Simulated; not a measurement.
# Functionals and the couplings of ZnAg (Pm-3m), part 2 of 2

Each step names its level of theory.

So far, highest frequency, solved or plainly interpolated (cm⁻¹): step 3 (couplings at the supercell's wavevectors: Gaussian smearing …, PBEsol) 188; step 4 (r2SCAN, cutoff 500 eV) 192.

## (5) Couplings from displaced supercells: HSE06 at the same cell, Gaussian smearing of 0.4 eV

Displaced supercells give the couplings at their own wavevectors under any functional, without linear response.

This step: DFT HSE06, scalar-relativistic, plane waves, PAW.

input.yaml reads:

```yaml
crystal:
  lattice:
    - [3.1174236643, 0.0, 0.0]
    - [0.0, 3.1174236643, 0.0]
    - [0.0, 0.0, 3.1174236643]
  atoms:
    - { symbol: Zn, position: [0.5, 0.5, 0.5] }
    - { symbol: Ag, position: [0.0, 0.0, 0.0] }
kpoints:
  mp_grid: { grid: [6, 6, 6] }
hamiltonian:
  xc: hse06
scf:
  occupations: { method: gaussian, width: 0.4 }
output:
  eigenvalues: true
phonons:
  method: fd
  supercell: [2, 2, 2]
  temperatures: { t_max: 1000, t_step: 50 }
  qpath:
    path:
      - [[0.0, 0.0, 0.0], [0.0, 0.5, 0.0], [0.5, 0.5, 0.0], [0.0, 0.0, 0.0], [0.5, 0.5, 0.5], [0.0, 0.5, 0.0]]
      - [[0.5, 0.5, 0.5], [0.5, 0.5, 0.0]]
    npoints: 10
  commensurate_couplings: {}
```

Launch:

```bash
$ dft run input.yaml --threads 8 --pin off --max-ram 20480MiB --backend cpu --events-out ev --progress --plain --runs-dir out
```

Numbers of over 12 decimals in the logs are rounded to 6 here.

Output:

```text
[...]
Crystal: 16 atoms, lattice volume = 242.369 Å³
Basis set: ecut = 420 eV, 4729 PW (Γ), exchange–correlation on 135×135×135 points (27 copies of the dense FFT grid, shifted against one another)
Bands: 160, of which v1, the nominal top of the filled ones, is band 124 counted from 1 (123 counted from 0)
Symmetry: 384 space group operations
k-points: 4 of 27
[...]
SCF iter   1: F=—  HF=-87276.844718 eV  |F-HF|=—  |Δ(HF+E_count)|=         —  Δρ=3.06e-3  dr2=2.29e-2  ethr=1.77e-3  ⟨swp⟩=15.5  Hψ=2770  notcnv=1
[...]
SCF iter   9: F=-87276.838611 eV  HF=-87276.838611 eV  |F-HF|=4.37e-11  |Δ(HF+E_count)|=  5.82e-11  Δρ=1.31e-7  dr2=3.57e-11  ethr=4.91e-12 (applied; sched 1.00e-12)  ⟨swp⟩=2.0  Hψ=1143  notcnv=0
SCF 1 converged in 9 iterations: F = -87276.838611 eV  dr2 = 3.57e-11
[...]
Exchange kernel: α = 0.2500, screened, ω = 0.2079 Å⁻¹, Wigner–Seitz truncation, v(0) = 1043.7511 eV·Å³, q-mesh 3×3×3, nearest image of the exchange supercell L = 18.70 Å, pair-density grid 32×32×32, without the augmentation charges, whose exchange is taken in its separable form by FFT convolution over the k-point mesh (sized by the pseudopotential files, 45×45×45 at the most), smooth part of the exact exchange by density-matrix convolution
Frozen-core exchange: fock
[...]
SCF iter   8: F=-87302.370756 eV  HF=-87302.370758 eV  |F-HF|=1.82e-6  |Δ(HF+E_count)|=   2.15e-5  Δρ=4.39e-5  dr2=8.60e-6  ethr=2.78e-8  ⟨swp⟩=3.0  Hψ=1281  notcnv=0
SCF 2 stopped early in 8 iterations: F = -87302.370756 eV  dr2 = 8.60e-6
[...]
hybrid outer 1: dexx = +7.309e-2 eV, tail = 4.04e-4 eV
[...]
Frozen-core exchange: fock
SCF iter   1: F=—  HF=-87302.368081 eV  |F-HF|=—  |Δ(HF+E_count)|=         —  Δρ=9.36e-5  dr2=1.34e-5  ethr=8.14e-7  ⟨swp⟩=6.8  Hψ=1635  notcnv=0
[...]
SCF iter   9: F=-87302.368092 eV  HF=-87302.368092 eV  |F-HF|=2.91e-11  |Δ(HF+E_count)|=  6.84e-10  Δρ=9.20e-8  dr2=1.16e-11  ethr=5.24e-12 (applied; sched 1.00e-12)  ⟨swp⟩=2.0  Hψ=1143  notcnv=0
SCF 3 converged in 9 iterations: F = -87302.368092 eV  dr2 = 1.16e-11
  Residual-converged pass: ⟨swp⟩=3.0  Hψ=1316  notcnv=0  max |occ|·‖R‖ = 1.7e-7 eV (tolerance 1.7e-7 eV)  dr2=1.46e-11  dr2_onsite=6.26e-12  max |Δocc| = 1.2e-13
hybrid outer 2: dexx = +6.354e-6 eV, tail = 1.74e-7 eV, Δε = 5.68e-3 eV (about 1.57e-4 eV left of the loop's levels)
[...]
Frozen-core exchange: fock
SCF iter   1: F=—  HF=-87302.368091 eV  |F-HF|=—  |Δ(HF+E_count)|=         —  Δρ=4.14e-6  dr2=2.12e-8  ethr=3.51e-10  ⟨swp⟩=8.0  Hψ=1634  notcnv=0
[...]
SCF iter   5: F=-87302.368091 eV  HF=-87302.368091 eV  |F-HF|=5.82e-11  |Δ(HF+E_count)|=   3.11e-9  Δρ=6.50e-8  dr2=1.02e-11  ethr=5.24e-12 (applied; sched 1.00e-12)  ⟨swp⟩=2.0  Hψ=1143  notcnv=0
SCF 4 converged in 5 iterations: F = -87302.368091 eV  dr2 = 1.02e-11
[...]
Symmetry: 8 space group operations
k-points: 6 of 27 (time reversal used)
[...]
Frozen-core exchange: fock
[...]
SCF iter   5: F=-87302.368074 eV  HF=-87302.368074 eV  |F-HF|=3.99e-9  |Δ(HF+E_count)|=   3.77e-9  Δρ=1.00e-6  dr2=3.19e-9  ethr=9.24e-12  ⟨swp⟩=3.0  Hψ=2111  notcnv=0
SCF 5 stopped early in 5 iterations: F = -87302.368074 eV  dr2 = 3.19e-9
[...]
hybrid outer 1: dexx = +1.000e-5 eV, tail = 4.69e-8 eV
[...]
Frozen-core exchange: fock
SCF iter   1: F=—  HF=-87302.368074 eV  |F-HF|=—  |Δ(HF+E_count)|=         —  Δρ=7.57e-7  dr2=7.35e-10  ethr=9.45e-11  ⟨swp⟩=7.8  Hψ=2464  notcnv=0
[...]
SCF iter   8: F=-87302.368074 eV  HF=-87302.368074 eV  |F-HF|=1.46e-11  |Δ(HF+E_count)|=  1.46e-11  Δρ=4.68e-9  dr2=4.76e-14  ethr=5.24e-12 (applied; sched 1.00e-12)  ⟨swp⟩=2.0  Hψ=1715  notcnv=0
SCF 6 converged in 8 iterations: F = -87302.368074 eV  dr2 = 4.76e-14
[...]
Frozen-core exchange: fock
SCF iter   1: F=—  HF=-87302.368074 eV  |F-HF|=—  |Δ(HF+E_count)|=         —  Δρ=1.85e-8  dr2=6.18e-13  ethr=7.54e-12 (applied; sched 1.00e-12)  ⟨swp⟩=11.8  Hψ=2326  notcnv=0
SCF iter   2: F=-87302.368074 eV  HF=-87302.368074 eV  |F-HF|=0.00e0  |Δ(HF+E_count)|=    0.00e0  Δρ=1.22e-8  dr2=3.25e-13  ethr=5.24e-12 (applied; sched 1.00e-12)  ⟨swp⟩=2.0  Hψ=1715  notcnv=0
SCF 7 converged in 2 iterations: F = -87302.368074 eV  dr2 = 3.25e-13
[...]
hybrid outer 3: dexx = -1.958e-14 eV, tail = 6.83e-13 eV, Δε = 7.07e-8 eV (about 1.64e-8 eV left of the loop's levels), ΔF = 3.55e-5 eV/Å (tail 7.17e-6)
Symmetry: 4 space group operations
k-points: 8 of 27 (time reversal used)
[...]
Frozen-core exchange: fock
[...]
SCF iter   5: F=-87302.368078 eV  HF=-87302.368078 eV  |F-HF|=3.00e-9  |Δ(HF+E_count)|=   1.46e-8  Δρ=7.18e-7  dr2=3.15e-9  ethr=6.83e-12  ⟨swp⟩=3.0  Hψ=2327  notcnv=0
SCF 8 stopped early in 5 iterations: F = -87302.368078 eV  dr2 = 3.15e-9
[...]
hybrid outer 1: dexx = +7.289e-6 eV, tail = 4.93e-8 eV
[...]
Frozen-core exchange: fock
SCF iter   1: F=—  HF=-87302.368075 eV  |F-HF|=—  |Δ(HF+E_count)|=         —  Δρ=6.43e-7  dr2=1.60e-9  ethr=9.94e-11  ⟨swp⟩=8.0  Hψ=3308  notcnv=0
[...]
SCF iter   7: F=-87302.368075 eV  HF=-87302.368075 eV  |F-HF|=0.00e0  |Δ(HF+E_count)|=  8.73e-11  Δρ=1.18e-8  dr2=5.40e-13  ethr=5.24e-12 (applied; sched 1.00e-12)  ⟨swp⟩=2.0  Hψ=2288  notcnv=0
SCF 9 converged in 7 iterations: F = -87302.368075 eV  dr2 = 5.40e-13
[...]
Frozen-core exchange: fock
SCF iter   1: F=—  HF=-87302.368075 eV  |F-HF|=—  |Δ(HF+E_count)|=         —  Δρ=3.45e-8  dr2=2.35e-12  ethr=7.14e-12 (applied; sched 1.00e-12)  ⟨swp⟩=9.2  Hψ=2960  notcnv=0
SCF iter   2: F=-87302.368075 eV  HF=-87302.368075 eV  |F-HF|=0.00e0  |Δ(HF+E_count)|=  3.64e-10  Δρ=2.12e-8  dr2=1.01e-12  ethr=5.24e-12 (applied; sched 1.00e-12)  ⟨swp⟩=2.0  Hψ=2288  notcnv=0
SCF 10 converged in 2 iterations: F = -87302.368075 eV  dr2 = 1.01e-12
[...]
Frozen-core exchange: fock
SCF iter   1: F=—  HF=-87302.368075 eV  |F-HF|=—  |Δ(HF+E_count)|=         —  Δρ=2.20e-8  dr2=1.07e-12  ethr=6.90e-12 (applied; sched 1.00e-12)  ⟨swp⟩=9.1  Hψ=2867  notcnv=0
SCF iter   2: F=-87302.368075 eV  HF=-87302.368075 eV  |F-HF|=0.00e0  |Δ(HF+E_count)|=  2.91e-11  Δρ=1.37e-8  dr2=4.89e-13  ethr=5.24e-12 (applied; sched 1.00e-12)  ⟨swp⟩=2.0  Hψ=2288  notcnv=0
SCF 11 converged in 2 iterations: F = -87302.368075 eV  dr2 = 4.89e-13
[...]
hybrid SCF converged: 3 outer / 22 inner (+9 warm-up), last move |dexx| = 2.97e-9 eV, tail = 9.01e-11 eV
Stability not checked: this state was not tested for a lower state beside it, because the functional holds exact exchange (a hybrid, or Hartree-Fock), whose exchange loop this test does not read (fock_operator; see scf.lower_state_search)
Free energy (F): -87302.368091 eV
Frozen-core exchange: fock
[...]
Internal energy: -87301.863774 eV  (E = F + TS)
E sigma→0 (E₀):  -87302.115933 eV
Entropy (-TS):   -0.504317 eV (-31.520 meV/atom)
Fermi energy:    15.617511 eV
[...]
--- Band table (eV) ---
  k-point 0: bands = [... 120 lower, 13.6906, 13.6906, 13.6906, 13.6906, 13.6906, 17.6292, 17.6292, 17.6292, ... 32 higher]
  k-point 1: bands = [... 120 lower, 13.0292, 13.0292, 14.7078, 14.8856, 14.8856, 17.4249, 17.4249, 17.6933, ... 32 higher]
  k-point 2: bands = [... 120 lower, 13.7977, 13.7977, 15.2382, 15.2382, 15.4021, 15.5547, 15.6301, 18.3072, ... 32 higher]
  k-point 3: bands = [... 120 lower, 15.8454, 15.8454, 15.8454, 16.5587, 16.5587, 16.5587, 18.5157, 18.5157, ... 32 higher]
[...]
ASR residual: 4.841e-4 → 0.000e0 eV/Å²; symmetrization residual: 4.411e-5 eV/Å²
  largest component of a force at the reference: 7.2e-24 eV/Å
  ASR residual per site (eV/Å²): 4.84e-4 7.64e-5
  Γ frequencies (cm⁻¹): 0.00 0.00 0.00 168.26 168.26 168.26
[...]
--- Electron–phonon couplings at the supercell's wavevectors ---
  state of the semilocal parent: not shown to be the lowest (no lower one is searched for)
[...]
width 0.262 eV: couplings over the semilocal parent's, under its weights: 1.4035
[...]
width 0.524 eV: couplings over the semilocal parent's, under its weights: 1.4150
[...]
```

The job ended after 3.6 min (8 threads of Arm Neoverse V1, shared host; peak memory 3.5 GiB; 27 min of CPU time).

This step gave:

```yaml
zero_point_energy: 0.04610 eV/cell
highest_frequency_solved_or_plainly_interpolated: 196.2 cm⁻¹
debye_temperature_second_moment: 246 K
```

At the supercell's wavevectors; few wavevectors, no converged lambda. Couplings at the supercell's wavevectors:

```csv
channel,q1,q2,q3,star,mode,omega (meV),"lambda, width 0.262 eV","lambda, width 0.524 eV","<D²> (eV/Å)², width 0.262 eV","<D²> (eV/Å)², width 0.524 eV",hybrid_lambda_w1,parent_lambda_w1,hybrid_lambda_w2,parent_lambda_w2
1,0,0,0,1,4,20.86,0.08925,0.04754,0.3368,0.323,0.09196,0.06146,0.04641,0.03102
1,0,0,0,1,5,20.86,0.08925,0.04754,0.3368,0.323,0.09196,0.06146,0.04641,0.03102
1,0,0,0,1,6,20.86,0.08925,0.04754,0.3368,0.323,0.09196,0.06146,0.04641,0.03102
1,0,0,0.5,3,1,12.59,0.1828,0.0702,1.116,0.7522,0.1666,0.128,0.06777,0.05325
1,0,0,0.5,3,2,12.59,0.1828,0.0702,1.116,0.7522,0.1666,0.128,0.06777,0.05325
1,0,0,0.5,3,3,16.3,0.03431,0.05462,0.3513,0.981,0.0339,0.02494,0.05507,0.04057
1,0,0,0.5,3,4,17.02,0.09741,0.05719,0.6598,0.6795,0.09452,0.07221,0.05579,0.0435
1,0,0,0.5,3,5,17.02,0.09741,0.05719,0.6598,0.6795,0.09452,0.07221,0.05579,0.0435
1,0,0,0.5,3,6,19.33,0.09338,0.1513,0.8152,2.317,0.09229,0.06624,0.1541,0.1109
1,0,0.5,0.5,3,1,4.414,0.06799,0.07391,0.08333,0.06157,0.1108,0.07209,0.07991,0.04914
1,0,0.5,0.5,3,2,4.414,0.06799,0.07391,0.08333,0.06157,0.1108,0.07209,0.07991,0.04914
1,0,0.5,0.5,3,3,14.09,4.56e-4,7.04e-4,0.007274,0.007641,4.79e-4,9.08e-10,6.91e-4,7.66e-8
1,0,0.5,0.5,3,4,17.95,2.70e-7,6.64e-7,4.24e-6,7.08e-6,3.03e-7,1.13e-4,6.62e-7,2.46e-4
1,0,0.5,0.5,3,5,24.33,0.06715,0.08478,2.329,1.999,0.1099,0.07253,0.09085,0.06007
1,0,0.5,0.5,3,6,24.33,0.06715,0.08478,2.329,1.999,0.1099,0.07253,0.09085,0.06007
1,0.5,0.5,0.5,1,1,15.53,8.64e-7,0.00796,1.942,1.872,6.11e-6,4.74e-6,0.01312,0.01016
1,0.5,0.5,0.5,1,2,15.53,8.64e-7,0.00796,1.942,1.872,6.11e-6,4.74e-6,0.01312,0.01016
1,0.5,0.5,0.5,1,3,15.53,8.64e-7,0.00796,1.942,1.872,6.11e-6,4.74e-6,0.01312,0.01016
1,0.5,0.5,0.5,1,4,18.98,1.28e-6,0.01213,2.614,2.582,9.09e-6,7.12e-6,0.02027,0.01583
1,0.5,0.5,0.5,1,5,18.98,1.28e-6,0.01213,2.614,2.582,9.09e-6,7.12e-6,0.02027,0.01583
1,0.5,0.5,0.5,1,6,18.98,1.28e-6,0.01213,2.614,2.582,9.09e-6,7.12e-6,0.02027,0.01583
```

Among the solved wavevectors the lowest mode, translations apart, is 35.6 cm⁻¹, so these are real on this k mesh.

## (6) Outcome

```json
{"phonon run of the rows without a label of their own": "PBEsol, supercell 2×2×2, k 8×8×8, scattering 16×16×16", "softest mode on the q mesh": "21.2 cm⁻¹ at q = (0.5, 0, 0.5)", "highest frequency, solved or plainly interpolated": "188 cm⁻¹", "mean coupling λ at the supercell's wavevectors, PBEsol, k 8×8×8, width 0.393 eV": "0.339; 0.260 on the denser mesh 16×16×16", "mean coupling λ at the supercell's wavevectors, r2SCAN, k 8×8×8, width 0.393 eV": "0.359", "mean coupling λ at the supercell's wavevectors, HSE06, k 6×6×6, width 0.524 eV": "0.342"}
```

Couplings at a small supercell's wavevectors rest on few pairs of levels; they show trends and are no converged coupling constant. These means stand on unlike meshes and widths, so they do not show the effect of the functional; a hybrid run's own comparison with its semilocal parent, in its log and table, does.

[Logs are printed without paths, hosts, clocks, repeated set-up lines and the standing remarks that a program may print on its own settings, such as how far it seeks lower states.]

[Hosts, paths, dates, database ids (printed as entryN), source tags and the programs' standing remarks are cut or masked in the printed files.]
